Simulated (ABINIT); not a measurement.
# Beyond one shot: BN (P6_3/mmc)

How far does self-consistency move the gap of BN (P6_3/mmc)?

Method: PBE and many-body steps on it, plane waves, in ABINIT 10.8.3.

This is a report of a sequence of runs, with most program output left out.

The database entry behind the starting cell differs from later determinations by our own check (about 0.3 % short, minor phase), so it need not match the best structure at ambient conditions.

## 1. Set-up

Symmetry: P6_3/mmc, No. 194, hexagonal system. The conventional cell has a = 2.498 Å, b = 2.498 Å, c = 6.636 Å, α = 90.00°, β = 90.00°, γ = 120.00°. B has 3 N at 1.44 Å nearest. Nearest to N lie 3 B at 1.44 Å. Farther neighbours and most contacts between anions are not listed.

Structure file:

```cif
data_structure
_symmetry_space_group_name_H-M 'P 1'
_symmetry_Int_Tables_number 1
_cell_length_a 2.4982
_cell_length_b 2.4982
_cell_length_c 6.6357
_cell_angle_alpha 90.000
_cell_angle_beta 90.000
_cell_angle_gamma 120.000
_cell_volume 35.87
loop_
_atom_site_label
_atom_site_type_symbol
_atom_site_fract_x
_atom_site_fract_y
_atom_site_fract_z
_atom_site_occupancy
B1 B 0.33333 0.66667 0.25000 1
B2 B 0.66667 0.33333 0.75000 1
N3 N 0.33333 0.66667 0.75000 1
N4 N 0.66667 0.33333 0.25000 1
```

The cell and positions come from the Crystallography Open Database and are kept as given unless a step says otherwise.

## 2. Empty states on the mesh, 3×3×2 mesh, 26 bands

This step: ABINIT 10.8.3; DFT, PBE, plane waves, norm-conserving pseudopotentials.

The sums over transitions need many empty states on a uniform mesh; this step solves for them.

File run.abi:

```
acell 3*1.0 Angstrom
rprim 
  2.498240000029 -0.000000000007 0.000000000000
  -1.249120000009 2.163539304779 0.000000000000
  0.000000000000 0.000000000000 6.635700000000
ntypat 2
znucl 5 7
natom 4
typat 1 1 2 2
xred 
  0.333333333333 0.666666666667 0.250000000000
  0.666666666667 0.333333333333 0.750000000000
  0.333333333333 0.666666666667 0.750000000000
  0.666666666667 0.333333333333 0.250000000000
pp_dirpath "pseudos"
pseudos "B.upf, N.upf"
ecut 36
ngkpt 3 3 2
nshiftk 1
shiftk 0 0 0
kptopt 1
chksymbreak 0
iscf -2
irdden 1
istwfk *1
nband 26
nbdbuf 4
tolwfr 1e-09
nstep 60
prtvol 0
indata_prefix "in"
outdata_prefix "out"
tmpdata_prefix "tmp"
```

Launch:

```
> OMP_NUM_THREADS=1 mpirun -n 4 abinit run.abi > log
```

The job ended after 4.2 s (4 MPI ranks of Arm Neoverse V1, shared host; peak memory 0.24 GiB; 16 s of CPU time).

This step gave:

```yaml
gap: 4.687 eV
k_of_the_valence_top: 0.3333, 0.3333, 0.5
k_of_the_conduction_bottom: 0.3333, 0.3333, 0.5
least_direct_gap: 4.687 eV
k_points_computed: 6
lowest_point_of_the_top_converged_band_above_the_valence_top: 21.49 eV
```

On this mesh the gap is 4.687 eV.

The density comes from a self-consistent run that is not shown.

## 3. Screening, 3×3×2 mesh, 22 bands, screening to 87.1 eV

The RPA dielectric matrix is built and inverted for each q.

This step: RPA screening on PBE, plane waves, norm-conserving pseudopotentials.

Edit run.abi of step 2 so:

```diff
@@ -22,10 +22,11 @@
 chksymbreak 0
-iscf -2
-irdden 1
 istwfk *1
-nband 26
-nbdbuf 4
-tolwfr 1e-09
-nstep 60
-prtvol 0
+occopt 1
+irdwfk 1
+optdriver 3
+nband 22
+ecuteps 3.2
+inclvkb 2
+awtr 1
+symchi 1
 indata_prefix "in"
```

Run time: 2.9 s. Hardware: 4 MPI ranks; peak memory 0.1 GiB; 11 s of CPU time.

Numbers from this step:

| Item | Value |
| --- | --- |
| ε∞ with local fields, on this mesh, along the program's q direction | 4.771 |
| the same without local fields | 5.026 |
| plasma frequency | 24.80 eV |
| plane waves in the screening matrix | 65 |

Local fields lower ε∞ by 5 %. On a Γ-centred mesh this coarse the value itself is usually too large, while a short band sum pulls it down.

## 4. G0W0

The self-energy is evaluated for the states that the input lists, and the levels follow from it, in one-shot runs by the linearised quasiparticle equation.

This step: G0W0 on PBE, plane waves, norm-conserving pseudopotentials.

Edit run.abi of step 3 so:

```diff
@@ -25,8 +25,17 @@
 irdwfk 1
-optdriver 3
+optdriver 4
 nband 22
+gwcalctyp 0
+ecutsigx 36
+symsigma 1
+nkptgw 2
+kptgw 
+  0.3333333333 0.3333333333 0.5000000000
+  0.0000000000 0.0000000000 0.0000000000
+bdgw 
+  7 10
+  7 10
 ecuteps 3.2
-inclvkb 2
-awtr 1
-symchi 1
+irdscr 1
+ppmodel 1
 indata_prefix "in"
```

Run time: 2.5 s. Hardware: 4 MPI ranks; peak memory 0.1 GiB.

Numbers from this step:

- G0W0 gap on the points computed: 6.024 eV
- starting gap on the mesh: 4.687 eV
- k of the valence top: 0.3333, 0.3333, 0.5
- k of the conduction bottom: 0, 0, 0
- Z at the valence top: 0.822
- Z at the conduction bottom: 0.868
- least direct G0W0 gap on the computed points: 6.408 eV

The gap on the mesh goes from 4.69 eV to 6.02 eV, a correction of +1.34 eV.

## 5. Self-consistent COHSEX, cycle 1

This step: self-consistent COHSEX on PBE, plane waves, norm-conserving pseudopotentials.

Edit run.abi of step 4 so:

```diff
@@ -27,15 +27,22 @@
 nband 22
-gwcalctyp 0
+gwcalctyp 27
 ecutsigx 36
-symsigma 1
-nkptgw 2
+symsigma 0
+nkptgw 6
 kptgw 
+  0.0000000000 0.0000000000 0.0000000000
+  0.3333333333 0.0000000000 0.0000000000
+  0.3333333333 0.3333333333 0.0000000000
+  0.0000000000 0.0000000000 0.5000000000
+  0.3333333333 0.0000000000 0.5000000000
   0.3333333333 0.3333333333 0.5000000000
-  0.0000000000 0.0000000000 0.0000000000
 bdgw 
-  7 10
-  7 10
+  1 14
+  1 14
+  1 14
+  1 14
+  1 14
+  1 14
 ecuteps 3.2
 irdscr 1
-ppmodel 1
 indata_prefix "in"
```

Wall time 6.5 s (4 MPI ranks); peak memory 0.55 GiB.

This step gave:

```yaml
quasiparticle_gap_on_the_mesh: 6.807 eV
gap_of_the_density_functional_on_the_mesh: 4.687 eV
k_of_the_valence_top: 0.3333, 0.3333, 0.5
k_of_the_conduction_bottom: 0, 0, 0
z_at_the_valence_top: 1
z_at_the_conduction_bottom: 1
least_direct_quasiparticle_gap_on_the_computed_points: 6.878 eV
```

Against G0W0 in ABINIT (3×3×2 mesh, 22 bands, screening to 87.1 eV, Godby-Needs plasmon pole), the gap moves by +0.783 eV.

## 6. Screening, 3×3×2 mesh, 22 bands, screening to 87.1 eV

This step: RPA screening on PBE, plane waves, norm-conserving pseudopotentials.

Edit run.abi of step 5 so:

```diff
@@ -25,24 +25,15 @@
 irdwfk 1
-optdriver 4
+optdriver 3
 nband 22
+ecuteps 3.2
+inclvkb 2
+awtr 1
+symchi 1
 gwcalctyp 27
-ecutsigx 36
-symsigma 0
-nkptgw 6
-kptgw 
-  0.0000000000 0.0000000000 0.0000000000
-  0.3333333333 0.0000000000 0.0000000000
-  0.3333333333 0.3333333333 0.0000000000
-  0.0000000000 0.0000000000 0.5000000000
-  0.3333333333 0.0000000000 0.5000000000
-  0.3333333333 0.3333333333 0.5000000000
-bdgw 
-  1 14
-  1 14
-  1 14
-  1 14
-  1 14
-  1 14
-ecuteps 3.2
-irdscr 1
+nfreqre 1
+nfreqim 0
+mbpt_sciss 2.446 eV
+nqptdm 1
+qptdm 
+  0 0 0
 indata_prefix "in"
```

Run time: 2.5 s. Hardware: 4 MPI ranks; peak memory 0.1 GiB.

This step gave:

```yaml
eps_infinity_with_local_fields_on_this_mesh_along_the_program_s_q_direction: 3.882
the_same_without_local_fields: 4.043
plasma_frequency: 24.80 eV
plane_waves_in_the_screening_matrix: 65
```

This screening uses the functional's bands under a rigid shift, the mean opening of the cycle before.

## 7. Screening, 3×3×2 mesh, 22 bands, screening to 87.1 eV

This step: RPA screening on PBE from quasiparticle energies and orbitals, plane waves, norm-conserving pseudopotentials.

Edit run.abi of step 6 so:

```diff
@@ -34,6 +34,10 @@
 nfreqim 0
-mbpt_sciss 2.446 eV
-nqptdm 1
+irdqps 1
+nqptdm 5
 qptdm 
-  0 0 0
+  0.3333333333 0.0000000000 0.0000000000
+  0.3333333333 0.3333333333 0.0000000000
+  0.0000000000 0.0000000000 0.5000000000
+  0.3333333333 0.0000000000 0.5000000000
+  0.3333333333 0.3333333333 0.5000000000
 indata_prefix "in"
```

File mrgscr.stdin:

```
2
merged
q0_SCR
out_SCR
1
```

Launch:

```
> OMP_NUM_THREADS=1 mpirun -n 4 abinit run.abi > log; mrgscr < mrgscr.stdin
```

The job ended after 2.7 s (4 MPI ranks; peak memory 0.09 GiB; 10 s of CPU time).

Numbers from this step:

```yaml
plasma_frequency: 24.80 eV
plane_waves_in_the_screening_matrix: 65
```

This screening reads the quasiparticle levels of the cycle before.

## 8. Self-consistent COHSEX, cycle 2

The corrected levels of the last cycle go back in.

This step: self-consistent COHSEX on PBE, plane waves, norm-conserving pseudopotentials.

Edit run.abi of step 7 so:

```diff
@@ -25,14 +25,10 @@
 irdwfk 1
-optdriver 3
+optdriver 4
 nband 22
-ecuteps 3.2
-inclvkb 2
-awtr 1
-symchi 1
 gwcalctyp 27
-nfreqre 1
-nfreqim 0
-irdqps 1
-nqptdm 5
-qptdm 
+ecutsigx 36
+symsigma 0
+nkptgw 6
+kptgw 
+  0.0000000000 0.0000000000 0.0000000000
   0.3333333333 0.0000000000 0.0000000000
@@ -42,2 +38,12 @@
   0.3333333333 0.3333333333 0.5000000000
+bdgw 
+  1 14
+  1 14
+  1 14
+  1 14
+  1 14
+  1 14
+ecuteps 3.2
+irdscr 1
+irdqps 1
 indata_prefix "in"
```

Launch:

```
> OMP_NUM_THREADS=1 mpirun -n 4 abinit run.abi > log
```

It took 6.5 s on 4 MPI ranks; peak memory 0.55 GiB; 26 s of CPU time.

Numbers from this step:

| Quantity | Value |
| --- | --- |
| quasiparticle gap on the mesh | 7.312 eV |
| gap of the density functional on the mesh | 4.687 eV |
| k of the valence top | 0.3333, 0.3333, 0.5 |
| k of the conduction bottom | 0, 0, 0 |
| least direct quasiparticle gap on the computed points | 7.477 eV |

Against the cycle before, the gap moves by +0.505 eV.

## 9. Screening, 3×3×2 mesh, 22 bands, screening to 87.1 eV

This step: RPA screening on PBE, plane waves, norm-conserving pseudopotentials.

File run.abi:

```
acell 3*1.0 Angstrom
rprim 
  2.498240000029 -0.000000000007 0.000000000000
  -1.249120000009 2.163539304779 0.000000000000
  0.000000000000 0.000000000000 6.635700000000
ntypat 2
znucl 5 7
natom 4
typat 1 1 2 2
xred 
  0.333333333333 0.666666666667 0.250000000000
  0.666666666667 0.333333333333 0.750000000000
  0.333333333333 0.666666666667 0.750000000000
  0.666666666667 0.333333333333 0.250000000000
pp_dirpath "pseudos"
pseudos "B.upf, N.upf"
ecut 36
ngkpt 3 3 2
nshiftk 1
shiftk 0 0 0
kptopt 1
chksymbreak 0
istwfk *1
occopt 1
irdwfk 1
optdriver 3
nband 22
ecuteps 3.2
inclvkb 2
awtr 1
symchi 1
gwcalctyp 27
nfreqre 1
nfreqim 0
mbpt_sciss 2.998 eV
nqptdm 1
qptdm 
  0 0 0
indata_prefix "in"
outdata_prefix "out"
tmpdata_prefix "tmp"
```

The job ended after 2.5 s (4 MPI ranks; peak memory 0.1 GiB).

This step gave:

```
ε∞ with local fields, on this mesh, along the program's q direction : 3.745
the same without local fields                                       : 3.893
plasma frequency                                                    : 24.80 eV
plane waves in the screening matrix                                 : 65
```

This screening uses the functional's bands under a rigid shift, the mean opening of the cycle before.

## 10. Screening, 3×3×2 mesh, 22 bands, screening to 87.1 eV

This step: RPA screening on PBE from quasiparticle energies and orbitals, plane waves, norm-conserving pseudopotentials.

Edit run.abi of step 9 so:

```diff
@@ -34,6 +34,10 @@
 nfreqim 0
-mbpt_sciss 2.998 eV
-nqptdm 1
+irdqps 1
+nqptdm 5
 qptdm 
-  0 0 0
+  0.3333333333 0.0000000000 0.0000000000
+  0.3333333333 0.3333333333 0.0000000000
+  0.0000000000 0.0000000000 0.5000000000
+  0.3333333333 0.0000000000 0.5000000000
+  0.3333333333 0.3333333333 0.5000000000
 indata_prefix "in"
```

mrgscr.stdin is that of step 7.

Launch:

```
> OMP_NUM_THREADS=1 mpirun -n 4 abinit run.abi > log; mrgscr < mrgscr.stdin
```

Run time: 2.7 s. Hardware: 4 MPI ranks; peak memory 0.09 GiB.

This step gave:

- plasma frequency: 24.80 eV
- plane waves in the screening matrix: 65

This screening reads the quasiparticle levels of the cycle before.

## 11. Self-consistent COHSEX, cycle 3

This step: self-consistent COHSEX on PBE, plane waves, norm-conserving pseudopotentials.

Edit run.abi of step 10 so:

```diff
@@ -25,14 +25,10 @@
 irdwfk 1
-optdriver 3
+optdriver 4
 nband 22
-ecuteps 3.2
-inclvkb 2
-awtr 1
-symchi 1
 gwcalctyp 27
-nfreqre 1
-nfreqim 0
-irdqps 1
-nqptdm 5
-qptdm 
+ecutsigx 36
+symsigma 0
+nkptgw 6
+kptgw 
+  0.0000000000 0.0000000000 0.0000000000
   0.3333333333 0.0000000000 0.0000000000
@@ -42,2 +38,12 @@
   0.3333333333 0.3333333333 0.5000000000
+bdgw 
+  1 14
+  1 14
+  1 14
+  1 14
+  1 14
+  1 14
+ecuteps 3.2
+irdscr 1
+irdqps 1
 indata_prefix "in"
```

Launch:

```
> OMP_NUM_THREADS=1 mpirun -n 4 abinit run.abi > log
```

Run time: 6.6 s. Hardware: 4 MPI ranks; peak memory 0.55 GiB.

Numbers from this step:

```
quasiparticle gap on the mesh                         : 7.338 eV
gap of the density functional on the mesh             : 4.687 eV
k of the valence top                                  : 0.3333, 0.3333, 0.5
k of the conduction bottom                            : 0, 0, 0
least direct quasiparticle gap on the computed points : 7.501 eV
```

Against the cycle before, the gap moves by +0.026 eV.

## 12. Screening, 3×3×2 mesh, 22 bands, screening to 87.1 eV

This step: RPA screening on PBE, plane waves, norm-conserving pseudopotentials.

File run.abi:

```
acell 3*1.0 Angstrom
rprim 
  2.498240000029 -0.000000000007 0.000000000000
  -1.249120000009 2.163539304779 0.000000000000
  0.000000000000 0.000000000000 6.635700000000
ntypat 2
znucl 5 7
natom 4
typat 1 1 2 2
xred 
  0.333333333333 0.666666666667 0.250000000000
  0.666666666667 0.333333333333 0.750000000000
  0.333333333333 0.666666666667 0.750000000000
  0.666666666667 0.333333333333 0.250000000000
pp_dirpath "pseudos"
pseudos "B.upf, N.upf"
ecut 36
ngkpt 3 3 2
nshiftk 1
shiftk 0 0 0
kptopt 1
chksymbreak 0
istwfk *1
occopt 1
irdwfk 1
optdriver 3
nband 22
ecuteps 3.2
inclvkb 2
awtr 1
symchi 1
gwcalctyp 27
nfreqre 1
nfreqim 0
mbpt_sciss 3.042 eV
nqptdm 1
qptdm 
  0 0 0
indata_prefix "in"
outdata_prefix "out"
tmpdata_prefix "tmp"
```

Elapsed: 2.5 s, on 4 MPI ranks; peak memory 0.1 GiB; 9.6 s of CPU time.

This step gave:

```
ε∞ with local fields, on this mesh, along the program's q direction : 3.734
the same without local fields                                       : 3.881
plasma frequency                                                    : 24.80 eV
plane waves in the screening matrix                                 : 65
```

This screening uses the functional's bands under a rigid shift, the mean opening of the cycle before.

## 13. Screening, 3×3×2 mesh, 22 bands, screening to 87.1 eV

This step: RPA screening on PBE from quasiparticle energies and orbitals, plane waves, norm-conserving pseudopotentials.

Edit run.abi of step 12 so:

```diff
@@ -34,6 +34,10 @@
 nfreqim 0
-mbpt_sciss 3.042 eV
-nqptdm 1
+irdqps 1
+nqptdm 5
 qptdm 
-  0 0 0
+  0.3333333333 0.0000000000 0.0000000000
+  0.3333333333 0.3333333333 0.0000000000
+  0.0000000000 0.0000000000 0.5000000000
+  0.3333333333 0.0000000000 0.5000000000
+  0.3333333333 0.3333333333 0.5000000000
 indata_prefix "in"
```

mrgscr.stdin is that of step 10.

Launch:

```
> OMP_NUM_THREADS=1 mpirun -n 4 abinit run.abi > log; mrgscr < mrgscr.stdin
```

Wall time 2.7 s (4 MPI ranks); peak memory 0.09 GiB.

This step gave:

* plasma frequency: 24.80 eV
* plane waves in the screening matrix: 65

This screening reads the quasiparticle levels of the cycle before.

## 14. Self-consistent COHSEX, cycle 4

This step: self-consistent COHSEX on PBE, plane waves, norm-conserving pseudopotentials.

Edit run.abi of step 13 so:

```diff
@@ -25,14 +25,10 @@
 irdwfk 1
-optdriver 3
+optdriver 4
 nband 22
-ecuteps 3.2
-inclvkb 2
-awtr 1
-symchi 1
 gwcalctyp 27
-nfreqre 1
-nfreqim 0
-irdqps 1
-nqptdm 5
-qptdm 
+ecutsigx 36
+symsigma 0
+nkptgw 6
+kptgw 
+  0.0000000000 0.0000000000 0.0000000000
   0.3333333333 0.0000000000 0.0000000000
@@ -42,2 +38,12 @@
   0.3333333333 0.3333333333 0.5000000000
+bdgw 
+  1 14
+  1 14
+  1 14
+  1 14
+  1 14
+  1 14
+ecuteps 3.2
+irdscr 1
+irdqps 1
 indata_prefix "in"
```

Launch:

```
> OMP_NUM_THREADS=1 mpirun -n 4 abinit run.abi > log
```

It took 6.6 s on 4 MPI ranks; peak memory 0.55 GiB; 26 s of CPU time.

Numbers from this step:

```yaml
quasiparticle_gap_on_the_mesh: 7.358 eV
gap_of_the_density_functional_on_the_mesh: 4.687 eV
k_of_the_valence_top: 0.3333, 0.3333, 0.5
k_of_the_conduction_bottom: 0, 0, 0
least_direct_quasiparticle_gap_on_the_computed_points: 7.525 eV
```

Against the cycle before, the gap moves by +0.020 eV.

## 15. Side by side

Times are wall times on 4 MPI ranks of Arm Neoverse V1, shared host, good to a factor of about two. A run's time includes the screening step that it read.

```csv
run,mesh,bands,screening cutoff (eV),DFT gap (eV),gap on the mesh (eV),direct (eV),ε∞ used,time
G0W0,3×3×2,22,87.1,4.687,6.024,6.408,4.77,5.4 s
"self-consistent COHSEX, cycle 1",3×3×2,22,87.1,4.687,6.807,6.878,4.77,9.4 s
"self-consistent COHSEX, cycle 2",3×3×2,22,87.1,4.687,7.312,7.477,3.88,12 s
"self-consistent COHSEX, cycle 3",3×3×2,22,87.1,4.687,7.338,7.501,3.74,12 s
"self-consistent COHSEX, cycle 4",3×3×2,22,87.1,4.687,7.358,7.525,3.73,12 s
```

## 16. Outcome

```json
{
 "G0W0": "6.024 eV",
 "self-consistent COHSEX, cycle 1": "6.807 eV",
 "self-consistent COHSEX, cycle 2": "7.312 eV",
 "self-consistent COHSEX, cycle 3": "7.338 eV",
 "self-consistent COHSEX, cycle 4": "7.358 eV",
 "known limits": "not at the basis limit; coarse k mesh"
}
```

In words: Only the bands that the input lists are updated; the others, empty or deep, keep the functional's energies or take a rigid shift. Self-consistent COHSEX ends at 7.36 eV, +1.33 eV from G0W0, after 4 cycles that took 42 s beside the first screening; the last moved the gap by 0.020 eV. Bands and cutoff are finite, so the gap is not at the basis limit. The miss can reach some tenths of an eV and take either sign; the mesh is an error of its own. A denser mesh or path gives a starting gap of 4.30 eV: the GW mesh misses a band edge, so its gaps are not the fundamental one. The 3×3×2 mesh is coarse for this cell, which bears on the long-range parts of exchange and screening. In the updated screening the q = 0 part is built from Kohn-Sham bands under a rigid shift, the other q from the quasiparticle levels.

[Paths, hosts, dates, memory and timing lines, banners, echoed tables and standing remarks are left out of the program output.]

[Logs are printed without paths, hosts, clocks, repeated set-up lines and the standing remarks that a program may print on its own settings, such as how far it seeks lower states.]

[Runs of the session that timed out or met a known fault of the program may be left out.]

[Hosts, paths, dates, database ids (printed as entryN), source tags and the programs' standing remarks are cut or masked in the printed files.]

[G0W0 gaps are taken among the corrected bands and points alone; a level outside them can change the order at an edge.]

[Where the unnamed code stands beside ABINIT at settings called matched, ABINIT's density can come from a denser mesh and the files from another edition; pairs whose starting gaps differed by over 0.03 eV were left out, so agreement reads better than it is.]
